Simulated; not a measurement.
# Al_i (6-fold void) (+3) in a 72-atom cell of AlGaN2 (P3m1)

How does the lattice of AlGaN2 (P3m1) respond to Al_i (6-fold void) at charge +3, and which states lie at the filling edge? The model is a cell of 72 host atoms with 1 Al put in.

Method: plane-wave PAW DFT, PBEsol and r2SCAN; relaxation and single points of a defect supercell at fixed charge in a uniform background.

### 1. Starting point

The cell holds 73 atoms: 19 Al, 18 Ga and 36 N. Cell: a = 9.440 Å, b = 9.440 Å, c = 10.193 Å, α = 90.0°, β = 90.0°, γ = 120.0°. It derives from AlGaN2 (space group P3m1). Nearest the centre at fractional (0.111, 0.222, 0.152): Al73 at 0.00 Å, N51 at 2.06 Å, N3 at 2.06 Å, N11 at 2.06 Å, Ga50 at 2.07 Å, Ga2 at 2.07 Å, Ga10 at 2.07 Å, Al5 at 2.39 Å. The cell carries charge +3.

Coordinates:

```xyz
73
Lattice="9.4401 0.0000 0.0000 -4.7200 8.1753 0.0000 0.0000 0.0000 10.1926" Properties=species:S:1:pos:R:3 pbc="T T T"
Al    0.0000    0.0000    5.0939
Ga    1.5733    0.9084    2.5339
N     1.5733    0.9084    0.5736
N     0.0000    0.0000    3.1959
Al    0.0000    0.0000   10.1902
Ga    1.5733    0.9084    7.6302
N     1.5733    0.9084    5.6700
N     0.0000    0.0000    8.2923
Al   -1.5733    2.7251    5.0939
Ga    0.0000    3.6335    2.5339
N     0.0000    3.6335    0.5736
N    -1.5733    2.7251    3.1959
Al   -1.5733    2.7251   10.1902
Ga    0.0000    3.6335    7.6302
N     0.0000    3.6335    5.6700
N    -1.5733    2.7251    8.2923
Al   -3.1467    5.4502    5.0939
Ga   -1.5733    6.3586    2.5339
N    -1.5733    6.3586    0.5736
N    -3.1467    5.4502    3.1959
Al   -3.1467    5.4502   10.1902
Ga   -1.5733    6.3586    7.6302
N    -1.5733    6.3586    5.6700
N    -3.1467    5.4502    8.2923
Al    3.1467    0.0000    5.0939
Ga    4.7200    0.9084    2.5339
N     4.7200    0.9084    0.5736
N     3.1467    0.0000    3.1959
Al    3.1467    0.0000   10.1902
Ga    4.7200    0.9084    7.6302
N     4.7200    0.9084    5.6700
N     3.1467    0.0000    8.2923
Al    1.5733    2.7251    5.0939
Ga    3.1467    3.6335    2.5339
N     3.1467    3.6335    0.5736
N     1.5733    2.7251    3.1959
Al    1.5733    2.7251   10.1902
Ga    3.1467    3.6335    7.6302
N     3.1467    3.6335    5.6700
N     1.5733    2.7251    8.2923
Al    0.0000    5.4502    5.0939
Ga    1.5733    6.3586    2.5339
N     1.5733    6.3586    0.5736
N     0.0000    5.4502    3.1959
Al    0.0000    5.4502   10.1902
Ga    1.5733    6.3586    7.6302
N     1.5733    6.3586    5.6700
N     0.0000    5.4502    8.2923
Al    6.2934    0.0000    5.0939
Ga    7.8667    0.9084    2.5339
N     7.8667    0.9084    0.5736
N     6.2934    0.0000    3.1959
Al    6.2934    0.0000   10.1902
Ga    7.8667    0.9084    7.6302
N     7.8667    0.9084    5.6700
N     6.2934    0.0000    8.2923
Al    4.7200    2.7251    5.0939
Ga    6.2934    3.6335    2.5339
N     6.2934    3.6335    0.5736
N     4.7200    2.7251    3.1959
Al    4.7200    2.7251   10.1902
Ga    6.2934    3.6335    7.6302
N     6.2934    3.6335    5.6700
N     4.7200    2.7251    8.2923
Al    3.1467    5.4502    5.0939
Ga    4.7200    6.3586    2.5339
N     4.7200    6.3586    0.5736
N     3.1467    5.4502    3.1959
Al    3.1467    5.4502   10.1902
Ga    4.7200    6.3586    7.6302
N     4.7200    6.3586    5.6700
N     3.1467    5.4502    8.2923
Al    0.0000    1.8167    1.5518
```

Known beforehand: the electronic dielectric constant, (5.11, 5.11, 5.28), and the static one, (9.11, 9.11, 10.27), from a response run on this crystal (DFPT, PBEsol) at that run's own cell.

The cell's shortest repeat is 9.4 Å.

### 2. Relaxation, PBEsol

Each atom starts 0.05 Å or so off its site in a random direction: a symmetric start keeps its symmetry, and would miss off-centre moves and Jahn–Teller distortions. Forces are taken at one point at (¼, ¼, ¼). The cell holds 3 electrons fewer than the neutral one, with a uniform background that keeps it neutral on the whole.

qp3.relax/input.yaml reads:

```yaml
crystal:
  lattice:
    - [3.14668549, 0.0, 0.0]
    - [-1.57334275, 2.72510957, 0.0]
    - [0.0, 0.0, 5.09631801]
  atoms:
    - { symbol: Al, position: [0.0, 0.0, 0.99952902] }
    - { symbol: Ga, position: [0.66666667, 0.33333333, 0.4972043] }
    - { symbol: "N", position: [0.66666667, 0.33333333, 0.11255905] }
    - { symbol: "N", position: [0.0, 0.0, 0.62710764] }
  supercell: [3, 3, 2]
  defects:
    - { interstitial: { symbol: Al, position: [0.111111, 0.222222, 0.152244] } }
total_charge: 3
basis:
  ecutwfc: 420
  xc_grid: 2
hamiltonian:
  xc: pbesol
kpoints:
  mp_grid: { grid: [1, 1, 1], shift: [0.25, 0.25, 0.25] }
scf:
  occupations: { method: fixed }
  max_iter: 60
output:
  forces: true
  charged_corrections: { epsilon: [5.11, 5.11, 5.28], static_epsilon: [9.11, 9.11, 10.27] }
relax:
  f_tol: 0.02
  max_steps: 80
  random_displacement: { amplitude: 0.05, seed: 90 }
checkpoint:
  write: "../qp3.relax.run"
  compress: false
  write_wavefunctions: true
  write_every: 100000
```

Launch:

```bash
dft run input.yaml --threads 4 --pin off --max-ram 7536MiB --backend cpu --events-out ev --progress --plain --runs-dir out
```

Numbers of over 12 decimals in the logs are rounded to 6 here.

The log of the run:

```text
[... repeated set-up lines and file paths are left out, and long positions are rounded to six places ...]
Engine: dft, aarch64-unknown-linux-gnu
Pseudopotentials: kind: paw
Pseudopotential: Al, paw, valence charge 3, recommended cutoff 420 eV (normal), Al.paw
Pseudopotential: Ga, paw, valence charge 13, recommended cutoff 420 eV (normal), Ga.paw
Pseudopotential: N, paw, valence charge 5, recommended cutoff 420 eV (normal), N.paw
Functional definition: PBEsol
  exchange = pbesol_x
  correlation = pbesol_c
Crystal: 73 atoms, lattice volume = 786.622 Å³
Basis set: ecut = 420 eV, 15335 PW (Γ), exchange–correlation on 128×128×144 points (8 copies of the dense FFT grid, shifted against one another)
Bands: 307, of which v1, the nominal top of the filled ones, is band 234 counted from 1 (233 counted from 0)
Symmetry: 1 space group operations
k-points: 1
Non-local potential: Al, projectors of the file, l = 0: 2, l = 1: 2, l = 2: 1
Non-local potential: Ga, projectors of the file, l = 0: 2, l = 1: 2, l = 2: 3, l = 3: 1
Non-local potential: N, projectors of the file, l = 0: 2, l = 1: 2, l = 2: 1
PAW form: soft (Blöchl's): semilocal exchange-correlation on the pseudo side does not see the compensation charge
PAW frozen core: Al, regenerated for the run's functional, and the local potential with it (the file was generated under x = pbe(κ = 0.804, μ = 0.219515), c = pbe(β = 0.066725))
PAW frozen core: Ga, regenerated for the run's functional, and the local potential with it (the file was generated under x = pbe(κ = 0.804, μ = 0.219515), c = pbe(β = 0.066725))
PAW frozen core: N, regenerated for the run's functional, and the local potential with it (the file was generated under x = pbe(κ = 0.804, μ = 0.219515), c = pbe(β = 0.066725))
PAW one-centre angular grid: Al, 110 points (default); XC on 64 Gauss nodes
PAW one-centre angular grid: Ga, 590 points (default); XC on 64 Gauss nodes
PAW one-centre angular grid: N, 110 points (default); XC on 64 Gauss nodes
Initial density: superposition of atomic densities (neutral atoms scaled as one to the charged cell's electrons: chi_scale 0, normalization atom), corrected by the library's trained network
Initial wavefunctions: pseudopotential atomic-orbital guess
Functional: x = pbesol(κ = 0.804, μ = 0.123457), c = pbesol(β = 0.046)
SCF iter   1: F=—  HF=-91065.690987 eV  |F-HF|=—  |Δ(HF+E_count)|=         —  Δρ=2.12e-2  dr2=5.16e0  ethr=1.77e-3  ⟨swp⟩=5.0  Hψ=1017  notcnv=0  defer=71
preconditioner: auto → Resta (q_TF=auto, 2.502 Å⁻¹)  ε∞=4.2  [insulator: Δε(μ)=2.824 eV  Ē_g=15.952 eV  n_scr=212 (ndim 8)  ℏωp=28.6 eV  f_vac=0.000  ε∞_Penn≈4.2]
SCF iter   2: F=—  HF=-91064.182923 eV  |F-HF|=—  |Δ(HF+E_count)|=    1.51e0  Δρ=6.71e-3  dr2=8.07e-1  ethr=1.10e-3  ⟨swp⟩=3.0  Hψ=505  notcnv=0  defer=71
SCF iter   3: F=—  HF=-91063.865254 eV  |F-HF|=—  |Δ(HF+E_count)|=   3.18e-1  Δρ=3.64e-3  dr2=1.63e-1  ethr=1.72e-4  ⟨swp⟩=3.0  Hψ=474  notcnv=0  defer=71
SCF iter   4: F=—  HF=-91063.814239 eV  |F-HF|=—  |Δ(HF+E_count)|=   5.10e-2  Δρ=1.39e-3  dr2=1.66e-2  ethr=3.48e-5  ⟨swp⟩=3.0  Hψ=547  notcnv=0  defer=71
SCF iter   5: F=—  HF=-91063.814997 eV  |F-HF|=—  |Δ(HF+E_count)|=   7.58e-4  Δρ=6.38e-4  dr2=3.04e-3  ethr=3.54e-6  ⟨swp⟩=2.0  Hψ=474  notcnv=0  defer=71
SCF iter   6: F=—  HF=-91063.813910 eV  |F-HF|=—  |Δ(HF+E_count)|=   1.09e-3  Δρ=1.66e-4  dr2=2.94e-4  ethr=6.50e-7  ⟨swp⟩=2.0  Hψ=474  notcnv=0  defer=71
SCF iter   7: F=—  HF=-91063.813860 eV  |F-HF|=—  |Δ(HF+E_count)|=   4.92e-5  Δρ=7.03e-5  dr2=4.41e-5  ethr=6.28e-8  ⟨swp⟩=2.0  Hψ=470  notcnv=0  defer=71
SCF iter   8: F=—  HF=-91063.813857 eV  |F-HF|=—  |Δ(HF+E_count)|=   3.04e-6  Δρ=3.53e-5  dr2=1.01e-5  ethr=2.14e-9  ⟨swp⟩=4.0  Hψ=1010  notcnv=0
SCF iter   9: F=-91063.813856 eV  HF=-91063.813858 eV  |F-HF|=1.69e-6  |Δ(HF+E_count)|=   2.93e-7  Δρ=1.56e-5  dr2=2.18e-6  ethr=2.14e-9  ⟨swp⟩=4.0  Hψ=780  notcnv=0
SCF 1 converged in 9 iterations: F = -91063.813856 eV  dr2 = 2.18e-6
  greatest PAW one-centre occupation: 0.996 electrons in one spin orbital (limit 2), on the Ga atom at site 9 (counted from 0), in its partial waves of l = 2
relax step   1: F+E_penalty+E_count = -91063.81385606 eV  Δ(F+E_penalty+E_count) = +0.000e0 eV  max|allowed force component| = 7.398e0 eV/Å  Δτ_max = 0.0000 Å  (9 SCF iters, dr2 threshold 1.00e-5 eV, accepted)
[... the SCF cycles and remarks between the steps are left out from here to the last step ...]
relax step   2: F+E_penalty+E_count = -91069.81605453 eV  Δ(F+E_penalty+E_count) = -6.002e0 eV  max|allowed force component| = 2.496e0 eV/Å  Δτ_max = 0.1954 Å  (7 SCF iters, dr2 threshold 1.00e-4 eV, accepted)
relax step   3: F+E_penalty+E_count = -91070.88002142 eV  Δ(F+E_penalty+E_count) = -1.064e0 eV  max|allowed force component| = 1.220e0 eV/Å  Δτ_max = 0.2000 Å  (7 SCF iters, dr2 threshold 1.00e-4 eV, accepted)
relax step   4: F+E_penalty+E_count = -91071.05698383 eV  Δ(F+E_penalty+E_count) = -1.770e-1 eV  max|allowed force component| = 3.172e-1 eV/Å  Δτ_max = 0.1095 Å  (6 SCF iters, dr2 threshold 1.00e-4 eV, accepted)
relax step   5: F+E_penalty+E_count = -91071.01125349 eV  Δ(F+E_penalty+E_count) = +4.573e-2 eV  max|allowed force component| = 3.101e-1 eV/Å  Δτ_max = 0.0718 Å  (6 SCF iters, dr2 threshold 6.80e-6 eV, rejected (line search))
relax step   6: F+E_penalty+E_count = -91071.06842515 eV  Δ(F+E_penalty+E_count) = -1.144e-2 eV  max|allowed force component| = 2.213e-1 eV/Å  Δτ_max = 0.0359 Å  (8 SCF iters, accepted)
relax step   7: F+E_penalty+E_count = -91071.07733139 eV  Δ(F+E_penalty+E_count) = -8.906e-3 eV  max|allowed force component| = 2.793e-2 eV/Å  Δτ_max = 0.0295 Å  (6 SCF iters, dr2 threshold 3.31e-6 eV, accepted)
SCF iter   1: F=—  HF=-91071.077843 eV  |F-HF|=—  |Δ(HF+E_count)|=         —  Δρ=3.86e-4  dr2=5.21e-4  ethr=7.53e-7  ⟨swp⟩=5.0  Hψ=616  notcnv=0  defer=71
SCF iter   2: F=—  HF=-91071.077687 eV  |F-HF|=—  |Δ(HF+E_count)|=   1.56e-4  Δρ=1.81e-4  dr2=1.10e-4  ethr=1.11e-7  ⟨swp⟩=3.0  Hψ=566  notcnv=0  defer=69
SCF iter   3: F=—  HF=-91071.077672 eV  |F-HF|=—  |Δ(HF+E_count)|=   1.49e-5  Δρ=4.10e-5  dr2=1.11e-5  ethr=2.35e-8  ⟨swp⟩=2.0  Hψ=470  notcnv=0  defer=69
SCF iter   4: F=—  HF=-91071.077772 eV  |F-HF|=—  |Δ(HF+E_count)|=   1.00e-4  Δρ=1.21e-5  dr2=1.41e-6  ethr=2.37e-9  ⟨swp⟩=2.0  Hψ=472  notcnv=0  defer=69
SCF iter   5: F=—  HF=-91071.077772 eV  |F-HF|=—  |Δ(HF+E_count)|=   6.52e-8  Δρ=6.26e-6  dr2=3.18e-7  ethr=3.01e-10  ⟨swp⟩=2.0  Hψ=472  notcnv=0  defer=69
SCF iter   6: F=-91071.077772 eV  HF=-91071.077772 eV  |F-HF|=5.11e-9  |Δ(HF+E_count)|=   1.31e-7  Δρ=1.43e-6  dr2=1.93e-8  ethr=2.14e-11  ⟨swp⟩=4.0  Hψ=1011  notcnv=0
SCF 8 converged in 6 iterations: F = -91071.077772 eV  dr2 = 1.93e-8
relax step   8: F+E_penalty+E_count = -91071.07777189 eV  Δ(F+E_penalty+E_count) = -4.405e-4 eV  max|allowed force component| = 8.258e-3 eV/Å  Δτ_max = 0.0034 Å  (6 SCF iters, accepted)
NSCF: frozen V_eff on 1 k-points
the band table was solved once a step of the walk had ended and its energy, with any forces and stress, was formed, with the checks that follow a solve (1352 applications of the Hamiltonian). They found nothing against the state; [...]
SCF converged after 6 iterations
Free energy (F): -91071.077772 eV
Harris-Foulkes:  -91071.077772 eV  (|F-HF|=5.11e-9)
Internal energy: -91071.077772 eV  (E = F + TS)
E sigma→0 (E₀):  -91071.077772 eV
Fermi energy:    8.404705 eV
--- Per-component energies (eV) ---
  E_band       = 53.028274
  E_kinetic    = 7286.928491
  E_local      = -46065.300330  (includes V_loc(G=0)·N_el)
  E_nonlocal   = 9562.735498
  E_hartree    = 20947.299233
  E_xc         = -4127.743839
  E_vxc        = -4344.018937  (∫ρ·V_xc dr)
  E_paw        = -48214.815194  (= ΣΔE_a)
  E_vpaw       = -8281.919402  (= ΣTr[D̂ρ^β])
  E_aug_tail   = 0.002011  (compensation charges beyond the density's cutoff)
  E_ewald      = -30477.092442
  E_core_change = 16.908800  (= ΣΔE_core)
  E_smearing   = -0.000000  (= −TS)
  E_closure    = -0.000000  (closes the sum)
  E_deformation_potential = 53.799521  (in the stress; not in F)
  Σ components = -91071.077772   (vs F -91071.077772, Δ=0.00e0)
--- Forces (eV/Å), atoms counted from 1 ---
  atom   1  Al     0.00058694    -0.00262188    -0.00257725
  atom   2  Ga    -0.00370228     0.00245694     0.00162071
  atom   3  N     -0.00479336     0.00304014    -0.00044011
  [... 1 atom left out ...]
  atom   5  Al     0.00090594    -0.00696812    -0.00163935
  [... 4 atoms left out ...]
  atom  10  Ga    -0.00065805    -0.00364776     0.00245489
  atom  11  N     -0.00009859    -0.00825764     0.00078447
  [... 1 atom left out ...]
  atom  13  Al    -0.00315173     0.00230829    -0.00132487
  [... 23 atoms left out ...]
  atom  37  Al     0.00515776     0.00281865    -0.00145606
  [... 12 atoms left out ...]
  atom  50  Ga     0.00331911     0.00173788     0.00278913
  atom  51  N      0.00595813     0.00359761     0.00087667
  [... 21 atoms left out ...]
  atom  73  Al    -0.00198706     0.00220456     0.00763658
  max |Σ_I F_I| component: 1.72e-4 eV/Å
--- Charged-cell corrections in eV (Makov–Payne, q = +3.000 e, ε = [9.110, 9.110, 10.270]) ---
  F (periodic)     = -91071.077772  (uncorrected; the corrections below are reported, never added to it)
  E_corr1          = +2.112095  (monopole, q²α_M/2ε̄L, of the cell on which ε is isotropic)
  F Makov-Payne    = -91068.965677  (F + E_corr1; no measured alignment; for a localised charge, not one spread in a band: unchecked)
  no potential alignment in this run, which stands beside a crystal: run the host's input off dft write-host-input, and read the two finished runs by dft place-levels (neither reads a slab, a wire or a sheet, whose cell leaves a vacuum)
--- Band table (eV) ---
  k-point 0: bands = ["-7.3211", "-7.0397", "-6.8307", "-6.7111", [... 299 left out ...] "17.7902", "17.8304", "17.9020", "17.9799"]
--- Relaxed structure (8 steps of the walk, 7 accepted, 0 SCFs on fresh bases) ---
  F+E_penalty+E_count = -91071.07777189 eV   max|allowed force component| = 8.258e-3 eV/Å
  atoms:
    - { symbol: Al, position: [0.000110, -0.000259, 0.501039] }
    - { symbol: Ga, position: [0.234524, 0.099671, 0.271069] }
    - { symbol: N, position: [0.216476, 0.117749, 0.061745] }
    [... 1 atom left out ...]
    - { symbol: Al, position: [-0.007563, -0.015643, 0.986487] }
    [... 4 atoms left out ...]
    - { symbol: Ga, position: [0.234087, 0.468804, 0.270539] }
    - { symbol: N, position: [0.216179, 0.431291, 0.061897] }
    [... 1 atom left out ...]
    - { symbol: Al, position: [-0.007213, 0.341374, 0.986794] }
    [... 23 atoms left out ...]
    - { symbol: Al, position: [0.349842, 0.341756, 0.986503] }
    [... 12 atoms left out ...]
    - { symbol: Ga, position: [0.865334, 0.100059, 0.270537] }
    - { symbol: N, position: [0.902896, 0.117978, 0.061858] }
    [... 21 atoms left out ...]
    - { symbol: Al, position: [0.112056, 0.222085, 0.146089] }
```

Wall time 1.7 min (4 threads of Arm Neoverse V1, shared host); peak memory 1.6 GiB; 6.4 min of CPU time.

Relaxation path:

```
step  energy less that of the first step (eV)  largest force component (eV/Å)
   1                                   0.0000                          7.3980
   2                                  -6.0022                          2.4959
   3                                  -7.0662                          1.2198
   4                                  -7.2431                          0.3172
   5                                  -7.1974                          0.3101
   6                                  -7.2546                          0.2213
   7                                  -7.2635                          0.0279
   8                                  -7.2639                          0.0083
```

Relaxation step 5 was tried and not accepted.

The atoms that moved most (Å, from the sites as typed, ahead of the random displacement, the mean shift of all atoms taken out):

```
atom      dx      dy      dz  length
 Ga2   0.168  -0.097   0.227   0.298
Ga50  -0.173  -0.094   0.221   0.296
Ga10  -0.005   0.196   0.221   0.296
Al37   0.114   0.066  -0.137   0.190
 Al5   0.000  -0.131  -0.137   0.190
Al13  -0.108   0.063  -0.134   0.184
 N52  -0.102  -0.060   0.066   0.135
 N44   0.000   0.118   0.066   0.135
```

The largest force component ends at 0.0083 eV/Å, within the tolerance of 0.02 eV/Å. The energy fell by 7.26 eV, counted from the randomly displaced start.

Neighbours of Al73 at the end:

```
atom  distance (Å)
  N3         1.911
 N51         1.913
 N11         1.914
 Ga2         2.373
Ga10         2.383
Ga50         2.383
  N4         2.411
 N36         2.411
 N12         2.432
```

(Continued in part 2 of 2.)

[Logs are printed without paths, hosts, clocks, repeated set-up lines and the standing remarks that a program may print on its own settings, such as how far it seeks lower states.]

[Hosts, paths, dates, database ids (printed as entryN), source tags and the programs' standing remarks are cut or masked in the printed files.]

[A defect's name tells the site on which it was built; relaxed atoms can leave that site.]

[For some hosts the program warned that the k-mesh of the response run may be too coarse for force constants and the static dielectric constant; such warnings are not shown here.]
